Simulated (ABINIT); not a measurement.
# Quasiparticle gap of Li2HN (R3m) in ABINIT, part 3 of 3

Aim: the G0W0 gap of Li2HN (R3m) on PBEsol, step by step.

ABINIT 10.8.3; PBEsol and many-body steps on it, plane waves. Known limits of the many-body steps: not at the basis limit; coarse k mesh.

So far. Step 3 (Bands along the symmetry lines): The gap is 2.408 eV, as in the run before at this level. Step 4 (Empty states on the mesh, 4×4×4 mesh, 41 bands): On this mesh the gap is 2.408 eV.

## (5) Screening, 4×4×4 mesh, 37 bands, screening to 106.1 eV

The RPA dielectric matrix is built and inverted for each q.

This step: RPA screening on PBEsol, plane waves, norm-conserving pseudopotentials.

File run.abi:

```
acell 3*1.0 Angstrom
rprim 
  1.801550854310 1.040125870694 3.032341226900
  -1.801550854310 1.040125870694 3.032341226900
  0.000000000000 -2.080251741389 3.032341226900
ntypat 3
znucl 3 1 7
natom 4
typat 1 1 2 3
xred 
  0.282210000000 0.282210000000 0.282210000000
  0.747246000000 0.747246000000 0.747246000000
  0.088517000000 0.088517000000 0.088517000000
  0.975026000000 0.975026000000 0.975026000000
pp_dirpath "pseudos"
pseudos "Li.upf, H.upf, N.upf"
ecut 36
ngkpt 4 4 4
nshiftk 1
shiftk 0 0 0
kptopt 1
chksymbreak 0
istwfk *1
occopt 1
irdwfk 1
optdriver 3
nband 37
ecuteps 3.9
inclvkb 2
awtr 1
symchi 1
indata_prefix "in"
outdata_prefix "out"
tmpdata_prefix "tmp"
```

Command:

```bash
$ OMP_NUM_THREADS=1 mpirun -n 4 abinit run.abi > log
```

Numbers of over 12 decimals in the logs are rounded to 6 here.

The program printed:

```text
.Version 10.8.3 of ABINIT. v10.8.2 released Aug 2026.

 Symmetries : space group R3 m (#160); Bravais hR (rhombohedral)
[... echo of the input left out ...]
== DATASET  1 ==================================================================
-   mpi_nproc: 4, omp_nthreads: 1 (-1 if OMP is not activated)

--- !DatasetInfo
iteration_state: {dtset: 1, }
dimensions: {natom: 4, nkpt: 13, mband: 37, nsppol: 1, nspinor: 1, nspden: 1, mpw: 2393, }
cutoff_energies: {ecut:  36.0, pawecutdg:  -1.0, }
electrons: {nelect:   1.20000000E+01, charge:   0.00000000E+00, occopt:   1.00000000E+00, tsmear:   1.00000000E-02, }

 SCREENING: Calculation of the susceptibility and dielectric matrices

 Based on a program developped by R.W. Godby, V. Olevano, G. Onida, and L. Reining.
 Incorporated in ABINIT by V. Olevano, G.-M. Rignanese, and M. Torrent.
.Using double precision arithmetic ; gwpc =  8

[... cell and pseudopotentials left out ...]
--------------------------------------------------------------------------------

 ==== K-mesh for the wavefunctions ====
 Number of points in the irreducible wedge :    13
[... list of points left out ...]
 Together with  6 symmetry operations and time-reversal symmetry
 yields    64 points in the full Brillouin Zone.

 ==== Q-mesh for the screening function ====
 Number of points in the irreducible wedge :    13
[... list of points left out ...]
 Together with  6 symmetry operations and time-reversal symmetry
 yields    64 points in the full Brillouin Zone.

 setmesh: FFT mesh size selected  =    25x   25x   25
          total number of points  =        15625

 vcoul_init : cutoff-mode = AUXILIARY_FUNCTION
 q-points for optical limit:   1
     1)      0.000010    0.000020    0.000030

- screening: taking advantage of time-reversal symmetry
- Maximum band index for partially occupied states nbvw = 6
- Remaining bands to be divided among processors   nbcw = 31
- Number of bands treated by each node ~7

 Number of electrons calculated from density =   12.0000; Expected =   12.0000
 average of density, n =  0.052158
 r_s =    1.6603
 omega_plasma =   22.0301 [eV]

 calculating chi0 at frequencies [eV] :
  1    0.000000E+00    0.000000E+00
  2    0.000000E+00    2.203013E+01

--------------------------------------------------------------------------------
  q-point number  1        q = ( 0.000000, 0.000000, 0.000000) [r.l.u.]
--------------------------------------------------------------------------------
[... chi0 elements left out ...]
 For q-point:  0.000010 0.000020 0.000030
  dielectric constant =   3.6299
  dielectric constant without local fields =   4.1359

  Average fulfillment of the sum rule on Im[epsilon] for q-point    1 :     51.52  [%]
[... wings left out ...]
  q-point number  2        q = ( 0.250000, 0.000000, 0.000000) [r.l.u.]
--------------------------------------------------------------------------------
[... chi0 elements left out ...]
  Average fulfillment of the sum rule on Im[epsilon] for q-point    2 :     68.87  [%]

 [... 11 further q-points ...]
```

It took 5.1 s on 4 MPI ranks of Arm Neoverse V2, shared host; peak memory 0.51 GiB.

This step gave:

```
ε∞ with local fields, on this mesh, along the program's q direction : 3.630
the same without local fields                                       : 4.136
plasma frequency                                                    : 22.03 eV
plane waves in the screening matrix                                 : 71
```

Local fields lower ε∞ by 12 %. On a Γ-centred mesh this coarse the value itself is usually too large, while a short band sum pulls it down.

## (6) Self-energy, 4×4×4 mesh, 37 bands, screening to 106.1 eV

The self-energy is evaluated for the states that the input lists, and the levels follow from it, in one-shot runs by the linearised quasiparticle equation.

This step: G0W0 on PBEsol, plane waves, norm-conserving pseudopotentials.

Edit run.abi of step 5 so:

```diff
@@ -25,8 +25,15 @@
 irdwfk 1
-optdriver 3
+optdriver 4
 nband 37
+gwcalctyp 0
+ecutsigx 36
+symsigma 1
+nkptgw 1
+kptgw 
+  0.0000000000 0.0000000000 0.0000000000
+bdgw 
+  5 8
 ecuteps 3.9
-inclvkb 2
-awtr 1
-symchi 1
+irdscr 1
+ppmodel 1
 indata_prefix "in"
```

The program printed:

```text
.Version 10.8.3 of ABINIT. v10.8.2 released Aug 2026.

 Symmetries : space group R3 m (#160); Bravais hR (rhombohedral)
[... echo of the input left out ...]
== DATASET  1 ==================================================================
-   mpi_nproc: 4, omp_nthreads: 1 (-1 if OMP is not activated)

--- !DatasetInfo
iteration_state: {dtset: 1, }
dimensions: {natom: 4, nkpt: 13, mband: 37, nsppol: 1, nspinor: 1, nspden: 1, mpw: 2393, }
cutoff_energies: {ecut:  36.0, pawecutdg:  -1.0, }
electrons: {nelect:   1.20000000E+01, charge:   0.00000000E+00, occopt:   1.00000000E+00, tsmear:   1.00000000E-02, }

 SIGMA: Calculation of the GW corrections

 Based on a program developped by R.W. Godby, V. Olevano, G. Onida, and L. Reining.
 Incorporated in ABINIT by V. Olevano, G.-M. Rignanese, and M. Torrent.
.Using double precision arithmetic ; gwpc =  8

[... cell and pseudopotentials left out ...]
--------------------------------------------------------------------------------

 ==== K-mesh for the wavefunctions ====
 Number of points in the irreducible wedge :    13
[... list of points left out ...]
 Together with  6 symmetry operations and time-reversal symmetry
 yields    64 points in the full Brillouin Zone.

 ==== Q-mesh for screening function ====
 Number of points in the irreducible wedge :    13
[... list of points left out ...]
 Together with  6 symmetry operations and time-reversal symmetry
 yields    64 points in the full Brillouin Zone.

 vcoul_init : cutoff-mode = AUXILIARY_FUNCTION
 q-points for optical limit:   1
     1)      0.000010    0.000020    0.000030
 setmesh: FFT mesh size selected  =    40x   40x   40
          total number of points  =        64000

 Number of electrons calculated from density =   12.0000; Expected =   12.0000
 average of density, n =  0.052158
 r_s =    1.6603
 omega_plasma =   22.0301 [eV]

 === KS Band Gaps ===
  >>>> For spin  1
   Minimum direct gap =   2.4084 [eV], located at k-point      :   0.0000  0.0000  0.0000
   Fundamental gap    =   2.4084 [eV], Top of valence bands at :   0.0000  0.0000  0.0000
                                       Bottom of conduction at :   0.0000  0.0000  0.0000
 SIGMA fundamental parameters:
 PLASMON POLE MODEL  1
 number of plane-waves for SigmaX                 2373
 number of plane-waves for SigmaC and W             71
 number of plane-waves for wavefunctions          2373
 number of bands                                    37
 number of independent spin polarizations            1
 number of spinorial components                      1
 number of k-points in IBZ                          13
 number of q-points in IBZ                          13
 number of symmetry operations                       6
 number of k-points in BZ                           64
 number of q-points in BZ                           64
 number of frequencies for dSigma/dE                 9
 frequency step for dSigma/dE [eV]                0.25
 number of omega for Sigma on real axis              0
 max omega for Sigma on real axis  [eV]           0.00
 zcut for avoiding poles [eV]                     0.10

 EPSILON^-1 parameters (SCR file):
 dimension of the eps^-1 matrix on file             71
 dimension of the eps^-1 matrix used                71
 number of plane-waves for wavefunctions          2373
 number of bands                                    37
 number of q-points in IBZ                          13
 number of frequencies                               2
 number of real frequencies                          1
 number of imag frequencies                          1

 matrix elements of self-energy operator (all in [eV])

 Perturbative Calculation

--- !SelfEnergy_ee
iteration_state: {dtset: 1, }
kpoint     : [   0.000,    0.000,    0.000, ]
spin       : 1
KS_gap     :    2.408
QP_gap     :    3.914
Delta_QP_KS:    1.506
data: !SigmaeeData |
     Band     E0 <VxcDFT>   SigX SigC(E0)      Z dSigC/dE  Sig(E)    E-E0       E
        5   1.344 -15.942 -19.982   3.323   0.774  -0.293 -16.496  -0.555   0.790
        6   1.344 -15.942 -19.982   3.323   0.774  -0.293 -16.496  -0.555   0.790
        7   3.753 -10.253  -5.816  -3.276   0.820  -0.219  -9.301   0.952   4.704
        8   8.129  -9.332  -4.079  -3.698   0.824  -0.213  -8.050   1.281   9.410

== END DATASET(S) ==============================================================
================================================================================

 -outvars: echo values of variables after computation  --------
           etotal      0.0000000000E+00
            nband          37
             nkpt          13
          spgroup         160
 [... the other variables as echoed above ...]

 Calculation completed.
```

Run time: 2 s. Hardware: 4 MPI ranks; peak memory 0.12 GiB; 7.6 s of CPU time.

Numbers from this step:

- G0W0 gap on the points computed: 3.914 eV
- starting gap on the mesh: 2.408 eV
- k of the valence top: 0, 0, 0
- k of the conduction bottom: 0, 0, 0
- Z at the valence top: 0.774
- Z at the conduction bottom: 0.82
- least direct G0W0 gap on the computed points: 3.914 eV

The gap on the mesh goes from 2.41 eV to 3.91 eV, a correction of +1.51 eV.

Limits: finite bands, cutoff and mesh; coarse k mesh. v1 is the top filled band, c1 the lowest empty one. The levels before and after the correction (eV, zero at the valence-band top of each column):

```tsv
	conduction bottom	valence top
Kohn-Sham	2.41	0.00
G0W0	3.91	0.00
```

```tsv
	level	energy (eV)
Kohn-Sham	Γ v2-v1	0.000
Kohn-Sham	Γ c1	2.408
Kohn-Sham	Γ c2	6.784
G0W0	Γ v2-v1	0.000
G0W0	Γ c1	3.914
G0W0	Γ c2	8.620
```

## (7) Where the time went

Times are wall times on 4 MPI ranks of Arm Neoverse V2, shared host, good to a factor of about two.

```tsv
step	time	share	memory (GiB)
ground state	16 s	44 %	0.35
bands along the symmetry lines	6 s	16 %	0.32
empty states on the mesh	7.3 s	20 %	0.31
screening	5.1 s	14 %	0.51
self-energy	2 s	5 %	0.12
```

## (8) Summary of results

```yaml
pbesol_gap: 2.41 eV, direct
g0w0_gap_on_the_mesh: 3.91 eV
gw_settings: 4×4×4 mesh, 37 bands, screening to 106.1 eV, Godby-Needs plasmon pole
known_limits: not at the basis limit; coarse k mesh
```

In words: G0W0 moves the gap on the mesh from 2.41 eV to 3.91 eV (+1.51 eV), with Z of 0.77 and 0.82 at the edges. Local fields lower the RPA ε∞ on this mesh from 4.14 to 3.63; a Γ-centred mesh this coarse tends to raise both, most where the direct gap is narrow, while a short band sum lowers them. Only 1 of the mesh's irreducible points was corrected, so a valley elsewhere could overtake. The dearest step here is «ground state». Bands and cutoff are finite, so the gap is not at the basis limit. The miss can reach some tenths of an eV and take either sign; the mesh is an error of its own. In the G0W0 run levels were corrected at 1 k point alone, so a gap called «on the mesh» is the least over those, and an edge elsewhere would be missed. The 4×4×4 mesh is coarse for this cell, which bears on the long-range parts of exchange and screening.

[Paths, hosts, dates, memory and timing lines, banners, echoed tables and standing remarks are left out of the program output.]

[Logs are printed without paths, hosts, clocks, repeated set-up lines and the standing remarks that a program may print on its own settings, such as how far it seeks lower states.]

[Runs of the session that timed out or met a known fault of the program may be left out.]

[Hosts, paths, dates, database ids (printed as entryN), source tags and the programs' standing remarks are cut or masked in the printed files.]

[G0W0 gaps are taken among the corrected bands and points alone; a level outside them can change the order at an edge.]

[Where the unnamed code stands beside ABINIT at settings called matched, ABINIT's density can come from a denser mesh and the files from another edition; pairs whose starting gaps differed by over 0.03 eV were left out, so agreement reads better than it is.]
